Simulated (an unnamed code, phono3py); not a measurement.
# Scattering channels in BaO (Fm-3m), one at a time, part 3 of 5

Wanted: the sensitivity of κ of BaO to the choices of the transport step.

Experimental results on record:
- thermal conductivity 2.3 W/m/K near room temperature (given in “Combining the AFLOW GIBBS and Elastic Libraries to efficiently and robustly screen thermo-mechanical properties of solids”, 2017, arXiv:1611.05714)
- thermal conductivity 2.3 W/m/K near room temperature (given in “Predicting the lattice thermal conductivity of solids by solving the Boltzmann transport equation: AFLOW - AAPL an automated, accurate and efficient framework”, 2017, arXiv:1611.05481)

phono3py 4.10.0; DFT LDA, scalar-relativistic, plane waves, PAW; phono3py on the unnamed code's force constants.

So far, κ at 300 K (W/m/K): step 2 (relaxation-time solution) 3.06; step 10 (q-mesh of the transport sums 29×29×29) 3.04; step 11 (q-mesh of the transport sums 37×37×37) 3.02; step 13 (boundary mean free path 0.01 micrometre) 1.92; step 14 (boundary mean free path 100 micrometre) 3.06.

The database entry behind the starting cell differs from later determinations by our own check (about 0.7 % short), so it need not match the best structure at ambient conditions.

## (15) Direct solution of the linearised equation, third order supercell 3×3×3, supercell 6×6×6

Solving the linearised equation directly keeps the heat that normal processes pass on between modes; it is dearer, so the mesh may be smaller.

Contents of phono3py.yaml:

```yaml
phono3py:
  version: "4.10.0"
  frequency_unit_conversion_factor: 15.633302
  symmetry_tolerance: 1.00000e-05

physical_unit:
  atomic_mass: "AMU"
  length: "angstrom"

space_group:
  type: "Fm-3m"
  number: 225
  Hall_symbol: "-F 4 2 3"

primitive_matrix:
- [  1.000000000000000,  0.000000000000000,  0.000000000000000 ]
- [  0.000000000000000,  1.000000000000000,  0.000000000000000 ]
- [  0.000000000000000,  0.000000000000000,  1.000000000000000 ]

supercell_matrix:
- [   3,   0,   0 ]
- [   0,   3,   0 ]
- [   0,   0,   3 ]

# [primitive_cell block left out]
unit_cell:
  lattice:
  - [     0.000000000000000,     2.717009006600000,     2.717009006600000 ] # a
  - [     2.717009006600000,     0.000000000000000,     2.717009006600000 ] # b
  - [     2.717009006600000,     2.717009006600000,     0.000000000000000 ] # c
  points:
  - symbol: Ba # 1
    coordinates: [  0.000000000000000,  0.000000000000000,  0.000000000000000 ]
    mass: 137.327000
    reduced_to: 1
  - symbol: O # 2
    coordinates: [  0.500000000000000,  0.500000000000000,  0.500000000000000 ]
    mass: 15.999000
    reduced_to: 2

# [supercell block left out]
phonon_supercell_matrix:
- [   6,   0,   0 ]
- [   0,   6,   0 ]
- [   0,   0,   6 ]

# [phonon_primitive_cell block left out]
# [phonon_supercell block left out]
nac:
  born_effective_charge:
  - # 1 (Ba)
    - [  2.798532131320250,  0.000000000000000,  0.000000000000000 ]
    - [  0.000000000000000,  2.798532131320250,  0.000000000000000 ]
    - [  0.000000000000000,  0.000000000000000,  2.798532131320250 ]
  - # 2 (O)
    - [ -2.798532131320250,  0.000000000000000,  0.000000000000000 ]
    - [  0.000000000000000, -2.798532131320250,  0.000000000000000 ]
    - [  0.000000000000000,  0.000000000000000, -2.798532131320250 ]
  dielectric_constant:
    - [  4.270686854825586,  0.000000000000000,  0.000000000000000 ]
    - [  0.000000000000000,  4.270686854825586,  0.000000000000000 ]
    - [  0.000000000000000,  0.000000000000000,  4.270686854825586 ]
  unit_conversion_factor: 14.399645
```

The run is started by

```bash
phono3py phono3py.yaml --mesh 19 19 19 --lbte --isotope --ts 100 300 600
```

What it wrote:

```text
[banner, memory and clock lines left out]
Rust backend (phonors) using rayon (16 threads).
Running in phono3py.load mode.
Spglib version 2.8.0
----------------------------- General settings -----------------------------
Run mode: conductivity-LBTE
HDF5 data compression filter: gzip
Crystal structure was read from "phono3py.yaml".
Supercell (dim): [3 3 3]
Phonon supercell (dim-fc2): [6 6 6]
Primitive matrix:
  [1. 0. 0.]
  [0. 1. 0.]
  [0. 0. 1.]
Spacegroup: Fm-3m (225)
Use -v option to watch primitive cell, unit cell, and supercell structures.
NAC parameters were read from "phono3py.yaml".
fc3 was read from "fc3.hdf5".
fc2 was read from "fc2.hdf5".
----------------------------- Force constants ------------------------------
Max drift of fc3: -0.00000000 (yyy) -0.00000000 (yyy) -0.00000000 (yyy)
Max drift of fc2: -0.00000000 (zz) -0.00000000 (zz)
--------------------------- Calculation settings ---------------------------
Non-analytical term correction (NAC): True
NAC unit conversion factor:  14.39964
BZ integration: Tetrahedron-method
Temperatures: 100.0  300.0  600.0
Cutoff frequency: 0.01
Mesh sampling: [ 19 19 19 ]
Generating grid system ... [ 19 19 19 ]
fc3-r2q-transformation over three atoms: True
--------------------------- Phonon calculations ----------------------------
  PRB 50, 13035(R) (1994), PRB 55, 10355 (1997)
  G-cutoff distance: 1.21, Number of G-points: 307, Lambda: 0.26
Running harmonic phonon calculations...
------------------- Lattice thermal conductivity (LBTE) -------------------
Running heat capacity calculations...
Running velocity calculations...
Running isotope scattering calculations with tetrahedron method...
======================= Grid point 0 (1/220) =======================
q-point: ( 0.00  0.00  0.00)
Boundary mean free path (millimeter): 1000.000
Mass variance parameters: 6.24e-05 3.36e-05
Number of triplets: 220
Frequency     group velocity (x, y, z)     |gv|
  -0.000   (   0.000    0.000    0.000)    0.000
  -0.000   (   0.000    0.000    0.000)    0.000
  -0.000   (   0.000    0.000    0.000)    0.000
   2.552   (   0.000    0.000    0.000)    0.000
   2.552   (   0.000    0.000    0.000)    0.000
   2.552   (   0.000    0.000    0.000)    0.000
======================= Grid point 1 (2/220) =======================
q-point: ( 0.05  0.00  0.00)
Boundary mean free path (millimeter): 1000.000
Mass variance parameters: 6.24e-05 3.36e-05
Number of triplets: 670
Frequency     group velocity (x, y, z)     |gv|
   0.424   ( -13.527   13.527   13.527)   23.429
   0.424   ( -13.527   13.527   13.527)   23.429
   0.769   ( -26.196   26.196   26.196)   45.372
   2.738   ( -12.508   12.508   12.508)   21.664
   2.738   ( -12.508   12.508   12.508)   21.664
  12.131   (   1.108   -1.108   -1.108)    1.919
[217 grid points left out]
======================= Grid point 1647 (220/220) =======================
q-point: (-0.26  0.47  0.21)
Boundary mean free path (millimeter): 1000.000
Mass variance parameters: 6.24e-05 3.36e-05
Number of triplets: 1810
Frequency     group velocity (x, y, z)     |gv|
   2.884   (  10.856    2.512    0.000)   11.143
   3.448   ( -10.128   12.445    0.000)   16.045
   3.515   (   1.726  -12.821   -0.000)   12.936
   4.697   ( -15.726   10.409   -0.000)   18.859
   4.714   (  -2.135   -6.668   -0.000)    7.002
   7.955   ( -11.872    7.667   -0.000)   14.132
=================== End of collection of collisions ===================
- Collision matrix shape (1, 3, 220, 6, 3, 220, 6, 3)
- Averaging collision matrix elements by phonon degeneracy [0.141s]
- Making collision matrix symmetric (Rust) [0.014s]
Diagonalize by scipy.linalg.lapack.dsyev sum=2.7e+02 d=-5.7e-14 [119.338s]
Pinv by ignoring 1026/3960 dims under abs(eig)<1.0e-08 (np.dot) [0.016s]
----------- Thermal conductivity (W/m-k) with tetrahedron method -----------
#  T(K)        xx         yy         zz         yz         xz         xy
  100.0       9.555      9.555      9.555      0.000      0.000     -0.000
  (RTA)       8.760      8.760      8.760      0.000      0.000     -0.000
Diagonalize by scipy.linalg.lapack.dsyev sum=8.1e+02 d=0.0e+00 [123.098s]
Pinv by ignoring 1026/3960 dims under abs(eig)<1.0e-08 (np.dot) [0.034s]
#  T(K)        xx         yy         zz         yz         xz         xy
  300.0       3.342      3.342      3.342      0.000      0.000     -0.000
  (RTA)       3.064      3.064      3.064      0.000      0.000     -0.000
Diagonalize by scipy.linalg.lapack.dsyev sum=1.6e+03 d=0.0e+00 [123.313s]
Pinv by ignoring 1026/3960 dims under abs(eig)<1.0e-08 (np.dot) [0.018s]
#  T(K)        xx         yy         zz         yz         xz         xy
  600.0       1.717      1.717      1.717      0.000      0.000     -0.000
  (RTA)       1.573      1.573      1.573      0.000     -0.000     -0.000
Thermal conductivity related properties were written into
"kappa-m191919.hdf5".
Eigenvalues of collision matrix were written into "coleigs-m191919.hdf5"
Summary of calculation was written in "phono3py.yaml".
```

The job ended after 6.7 min (16 threads of Arm Neoverse N1, shared host; peak memory 0.52 GiB; 12 min of CPU time).

Numbers from this step:

* κ at 300 K: 3.342 W/m/K
* κ xx, yy, zz at 300 K: 3.342, 3.342, 3.342 W/m/K

W/m/K. Kappa, by row:

```csv
T (K),xx,yy,zz,yz,xz,xy,RTA mean
100,9.555,9.555,9.555,0,0,0,8.76
300,3.342,3.342,3.342,0,0,0,3.064
600,1.717,1.717,1.717,0,0,0,1.573
```

κ at 300 K goes from 3.06 in the base run to 3.34 W/(m K).

## (16) Adding coherences, third order supercell 3×3×3, supercell 6×6×6

Close branches can carry heat by tunnelling between them, which the particle picture leaves out.

phono3py.yaml is that of step 15.

The run is started by

```bash
phono3py phono3py.yaml --mesh 19 19 19 --br --isotope --tt smm19 --ts 100 150 200 300 400 500 600 800
```

What it wrote:

```text
[banner, memory and clock lines left out]
Rust backend (phonors) using rayon (16 threads).
Running in phono3py.load mode.
Spglib version 2.8.0
----------------------------- General settings -----------------------------
Run mode: conductivity-RTA
HDF5 data compression filter: gzip
Crystal structure was read from "phono3py.yaml".
Supercell (dim): [3 3 3]
Phonon supercell (dim-fc2): [6 6 6]
Primitive matrix:
  [1. 0. 0.]
  [0. 1. 0.]
  [0. 0. 1.]
Spacegroup: Fm-3m (225)
Use -v option to watch primitive cell, unit cell, and supercell structures.
NAC parameters were read from "phono3py.yaml".
fc3 was read from "fc3.hdf5".
fc2 was read from "fc2.hdf5".
----------------------------- Force constants ------------------------------
Max drift of fc3: -0.00000000 (yyy) -0.00000000 (yyy) -0.00000000 (yyy)
Max drift of fc2: -0.00000000 (zz) -0.00000000 (zz)
--------------------------- Calculation settings ---------------------------
Non-analytical term correction (NAC): True
NAC unit conversion factor:  14.39964
BZ integration: Tetrahedron-method
Temperature:  100.0  150.0  200.0  300.0  400.0 ... 800.0
Cutoff frequency: 0.01
Mesh sampling: [ 19 19 19 ]
Generating grid system ... [ 19 19 19 ]
fc3-r2q-transformation over three atoms: True
Optional transport type: SMM19
--------------------------- Phonon calculations ----------------------------
  PRB 50, 13035(R) (1994), PRB 55, 10355 (1997)
  G-cutoff distance: 1.21, Number of G-points: 307, Lambda: 0.26
Running harmonic phonon calculations...
-------------------- Lattice thermal conductivity (RTA) --------------------
Running heat capacity calculations...
Running velocity calculations...
Running isotope scattering calculations with tetrahedron method...
======================= Grid point 0 (1/220) =======================
q-point: ( 0.00  0.00  0.00)
Boundary mean free path (millimeter): 1000.000
Mass variance parameters: 6.24e-05 3.36e-05
Number of triplets: 220
Frequency     group velocity (x, y, z)     |gv|
  -0.000   (   0.000    0.000    0.000)    0.000
  -0.000   (   0.000    0.000    0.000)    0.000
  -0.000   (   0.000    0.000    0.000)    0.000
   2.552   (   0.000    0.000    0.000)    0.000
   2.552   (   0.000    0.000    0.000)    0.000
   2.552   (   0.000    0.000    0.000)    0.000
======================= Grid point 1 (2/220) =======================
q-point: ( 0.05  0.00  0.00)
Boundary mean free path (millimeter): 1000.000
Mass variance parameters: 6.24e-05 3.36e-05
Number of triplets: 670
Frequency     group velocity (x, y, z)     |gv|
   0.424   ( -13.527   13.527   13.527)   23.429
   0.424   ( -13.527   13.527   13.527)   23.429
   0.769   ( -26.196   26.196   26.196)   45.372
   2.738   ( -12.508   12.508   12.508)   21.664
   2.738   ( -12.508   12.508   12.508)   21.664
  12.131   (   1.108   -1.108   -1.108)    1.919
[217 grid points left out]
======================= Grid point 1647 (220/220) =======================
q-point: (-0.26  0.47  0.21)
Boundary mean free path (millimeter): 1000.000
Mass variance parameters: 6.24e-05 3.36e-05
Number of triplets: 1810
Frequency     group velocity (x, y, z)     |gv|
   2.884   (  10.856    2.512    0.000)   11.143
   3.448   ( -10.128   12.445    0.000)   16.045
   3.515   (   1.726  -12.821   -0.000)   12.936
   4.697   ( -15.726   10.409   -0.000)   18.859
   4.714   (  -2.135   -6.668   -0.000)    7.002
   7.955   ( -11.872    7.667   -0.000)   14.132
=================== End of collection of collisions ===================
----------- Thermal conductivity (W/m-k) with tetrahedron method -----------
#          T(K)        xx         yy         zz         yz         xz         xy
K_intra   100.0       8.760      8.760      8.760      0.000      0.000     -0.000
K_intra   150.0       5.816      5.816      5.816      0.000     -0.000     -0.000
K_intra   200.0       4.460      4.460      4.460      0.000     -0.000     -0.000
K_intra   300.0       3.064      3.064      3.064      0.000     -0.000     -0.000
K_intra   400.0       2.332      2.332      2.332      0.000     -0.000     -0.000
K_intra   500.0       1.880      1.880      1.880      0.000     -0.000     -0.000
K_intra   600.0       1.573      1.573      1.573      0.000     -0.000     -0.000
K_intra   800.0       1.185      1.185      1.185      0.000     -0.000     -0.000

K_inter   100.0       0.088      0.088      0.088      0.000      0.000     -0.000
K_inter   150.0       0.127      0.127      0.127      0.000     -0.000     -0.000
K_inter   200.0       0.159      0.159      0.159      0.000     -0.000     -0.000
K_inter   300.0       0.210      0.210      0.210      0.000     -0.000     -0.000
K_inter   400.0       0.252      0.252      0.252      0.000     -0.000     -0.000
K_inter   500.0       0.287      0.287      0.287      0.000     -0.000     -0.000
K_inter   600.0       0.318      0.318      0.318      0.000     -0.000     -0.000
K_inter   800.0       0.367      0.367      0.367      0.000     -0.000     -0.000

K_TOT     100.0       8.847      8.847      8.847      0.000      0.000     -0.000
K_TOT     150.0       5.943      5.943      5.943      0.000     -0.000     -0.000
K_TOT     200.0       4.619      4.619      4.619      0.000     -0.000     -0.000
K_TOT     300.0       3.275      3.275      3.275      0.000     -0.000     -0.000
K_TOT     400.0       2.584      2.584      2.584      0.000     -0.000     -0.000
K_TOT     500.0       2.167      2.167      2.167      0.000     -0.000     -0.000
K_TOT     600.0       1.891      1.891      1.891      0.000     -0.000     -0.000
K_TOT     800.0       1.552      1.552      1.552      0.000     -0.000     -0.000

Thermal conductivity related properties were written into
"kappa-m191919.hdf5".
Summary of calculation was written in "phono3py.yaml".
```

Run time: 28 s. Hardware: 16 threads; peak memory 0.28 GiB.

Numbers from this step:

| Property | Result |
| --- | --- |
| κ at 300 K | 3.275 W/m/K |
| κ xx, yy, zz at 300 K | 3.275, 3.275, 3.275 W/m/K |

W/m/K. Kappa, by row:

```
T (K)     xx     yy     zz  yz  xz  xy  intra mean  inter mean
  100  8.847  8.847  8.847   0   0   0        8.76     0.08786
  150  5.943  5.943  5.943   0   0   0       5.816      0.1274
  200  4.619  4.619  4.619   0   0   0        4.46      0.1591
  300  3.275  3.275  3.275   0   0   0       3.064      0.2103
  400  2.584  2.584  2.584   0   0   0       2.332      0.2519
  500  2.167  2.167  2.167   0   0   0        1.88      0.2871
  600  1.891  1.891  1.891   0   0   0       1.573      0.3176
  800  1.552  1.552  1.552   0   0   0       1.185      0.3672
```

κ at 300 K goes from 3.06 in the base run to 3.27 W/(m K).

## (17) Gaussian smearing, third order supercell 3×3×3, supercell 6×6×6

A Gaussian replaces the tetrahedron method for energy conservation; its width must match the mesh.

phono3py.yaml is that of step 16.

The run is started by

```bash
phono3py phono3py.yaml --mesh 19 19 19 --br --isotope --sigma 0.01 --ts 100 300 600
```

What it wrote:

```text
[banner, memory and clock lines left out]
Rust backend (phonors) using rayon (16 threads).
Running in phono3py.load mode.
Spglib version 2.8.0
----------------------------- General settings -----------------------------
Run mode: conductivity-RTA
HDF5 data compression filter: gzip
Crystal structure was read from "phono3py.yaml".
Supercell (dim): [3 3 3]
Phonon supercell (dim-fc2): [6 6 6]
Primitive matrix:
  [1. 0. 0.]
  [0. 1. 0.]
  [0. 0. 1.]
Spacegroup: Fm-3m (225)
Use -v option to watch primitive cell, unit cell, and supercell structures.
NAC parameters were read from "phono3py.yaml".
fc3 was read from "fc3.hdf5".
fc2 was read from "fc2.hdf5".
----------------------------- Force constants ------------------------------
Max drift of fc3: -0.00000000 (yyy) -0.00000000 (yyy) -0.00000000 (yyy)
Max drift of fc2: -0.00000000 (zz) -0.00000000 (zz)
--------------------------- Calculation settings ---------------------------
Non-analytical term correction (NAC): True
NAC unit conversion factor:  14.39964
BZ integration: Smearing=0.01
Temperature:  100.0  300.0  600.0
Cutoff frequency: 0.01
Mesh sampling: [ 19 19 19 ]
Generating grid system ... [ 19 19 19 ]
fc3-r2q-transformation over three atoms: True
--------------------------- Phonon calculations ----------------------------
  PRB 50, 13035(R) (1994), PRB 55, 10355 (1997)
  G-cutoff distance: 1.21, Number of G-points: 307, Lambda: 0.26
Running harmonic phonon calculations...
-------------------- Lattice thermal conductivity (RTA) --------------------
Running heat capacity calculations...
Running velocity calculations...
Running isotope scattering calculations sigma=0.01...
======================= Grid point 0 (1/220) =======================
q-point: ( 0.00  0.00  0.00)
Boundary mean free path (millimeter): 1000.000
Mass variance parameters: 6.24e-05 3.36e-05
Number of triplets: 220
Frequency     group velocity (x, y, z)     |gv|
  -0.000   (   0.000    0.000    0.000)    0.000
  -0.000   (   0.000    0.000    0.000)    0.000
  -0.000   (   0.000    0.000    0.000)    0.000
   2.552   (   0.000    0.000    0.000)    0.000
   2.552   (   0.000    0.000    0.000)    0.000
   2.552   (   0.000    0.000    0.000)    0.000
======================= Grid point 1 (2/220) =======================
q-point: ( 0.05  0.00  0.00)
Boundary mean free path (millimeter): 1000.000
Mass variance parameters: 6.24e-05 3.36e-05
Number of triplets: 670
Frequency     group velocity (x, y, z)     |gv|
   0.424   ( -13.527   13.527   13.527)   23.429
   0.424   ( -13.527   13.527   13.527)   23.429
   0.769   ( -26.196   26.196   26.196)   45.372
   2.738   ( -12.508   12.508   12.508)   21.664
   2.738   ( -12.508   12.508   12.508)   21.664
  12.131   (   1.108   -1.108   -1.108)    1.919
[217 grid points left out]
======================= Grid point 1647 (220/220) =======================
q-point: (-0.26  0.47  0.21)
Boundary mean free path (millimeter): 1000.000
Mass variance parameters: 6.24e-05 3.36e-05
Number of triplets: 1810
Frequency     group velocity (x, y, z)     |gv|
   2.884   (  10.856    2.512    0.000)   11.143
   3.448   ( -10.128   12.445    0.000)   16.045
   3.515   (   1.726  -12.821   -0.000)   12.936
   4.697   ( -15.726   10.409   -0.000)   18.859
   4.714   (  -2.135   -6.668   -0.000)    7.002
   7.955   ( -11.872    7.667   -0.000)   14.132
=================== End of collection of collisions ===================
----------- Thermal conductivity (W/m-k) for sigma=0.01 -----------
#  T(K)        xx         yy         zz         yz         xz         xy
  100.0       8.958      8.958      8.958      0.000     -0.000     -0.000
  300.0       3.130      3.130      3.130      0.000     -0.000     -0.000
  600.0       1.607      1.607      1.607      0.000     -0.000     -0.000

Thermal conductivity related properties and sigma 0.01
were written into "kappa-m191919-s0.01.hdf5".
Summary of calculation was written in "phono3py.yaml".
```

Wall time 24 s (16 threads); peak memory 0.28 GiB; 4.5 min of CPU time.

This step gave:

| Item | Value |
| --- | --- |
| κ at 300 K | 3.13 W/m/K |
| κ xx, yy, zz at 300 K | 3.13, 3.13, 3.13 W/m/K |

W/m/K. Kappa, by row:

| T (K) | xx | yy | zz | yz | xz | xy |
| --- | --- | --- | --- | --- | --- | --- |
| 100 | 8.958 | 8.958 | 8.958 | 0 | 0 | 0 |
| 300 | 3.13 | 3.13 | 3.13 | 0 | 0 | 0 |
| 600 | 1.607 | 1.607 | 1.607 | 0 | 0 | 0 |

With a width of 0.01 THz κ at 300 K is 3.13 W/(m K), +2.2 % from the tetrahedron value.

For the κ at 300 K, step 2 gave 3.06 W/m/K; this run, with delta function Gaussian and sigma 0.01 THz, gives 3.13 W/m/K (+2 %).

## (18) Gaussian smearing, third order supercell 3×3×3, supercell 6×6×6 (run 2)

A Gaussian replaces the tetrahedron method for energy conservation; its width must match the mesh.

phono3py.yaml is that of step 17.

The run is started by

```bash
phono3py phono3py.yaml --mesh 19 19 19 --br --isotope --sigma 0.05 --ts 100 300 600
```

What it wrote:

```text
[banner, memory and clock lines left out]
Rust backend (phonors) using rayon (16 threads).
Running in phono3py.load mode.
Spglib version 2.8.0
----------------------------- General settings -----------------------------
Run mode: conductivity-RTA
HDF5 data compression filter: gzip
Crystal structure was read from "phono3py.yaml".
Supercell (dim): [3 3 3]
Phonon supercell (dim-fc2): [6 6 6]
Primitive matrix:
  [1. 0. 0.]
  [0. 1. 0.]
  [0. 0. 1.]
Spacegroup: Fm-3m (225)
Use -v option to watch primitive cell, unit cell, and supercell structures.
[...]
4.714   (  -2.135   -6.668   -0.000)    7.002
   7.955   ( -11.872    7.667   -0.000)   14.132
=================== End of collection of collisions ===================
----------- Thermal conductivity (W/m-k) for sigma=0.05 -----------
#  T(K)        xx         yy         zz         yz         xz         xy
  100.0       8.577      8.577      8.577      0.000     -0.000     -0.000
  300.0       3.023      3.023      3.023      0.000     -0.000     -0.000
  600.0       1.553      1.553      1.553      0.000     -0.000     -0.000

Thermal conductivity related properties and sigma 0.05
were written into "kappa-m191919-s0.05.hdf5".
Summary of calculation was written in "phono3py.yaml".
```

It took 24 s on 16 threads; peak memory 0.28 GiB.

This step gave:

```yaml
kappa_at_300_k: 3.023 W/m/K
kappa_xx_yy_zz_at_300_k: 3.023, 3.023, 3.023 W/m/K
```

With a width of 0.05 THz κ at 300 K is 3.02 W/(m K), -1.3 % from the tetrahedron value.

For the κ at 300 K, step 17 gave 3.13 W/m/K; this run, with sigma 0.05 THz, gives 3.02 W/m/K (-3 %).

(Continued in part 4 of 5.)

[Logs are printed without paths, hosts, clocks, repeated set-up lines and the standing remarks that a program may print on its own settings, such as how far it seeks lower states.]

[Hosts, paths, dates, database ids (printed as entryN), source tags and the programs' standing remarks are cut or masked in the printed files.]

[A step with changed settings may run another functional than the one named; its input shows which.]
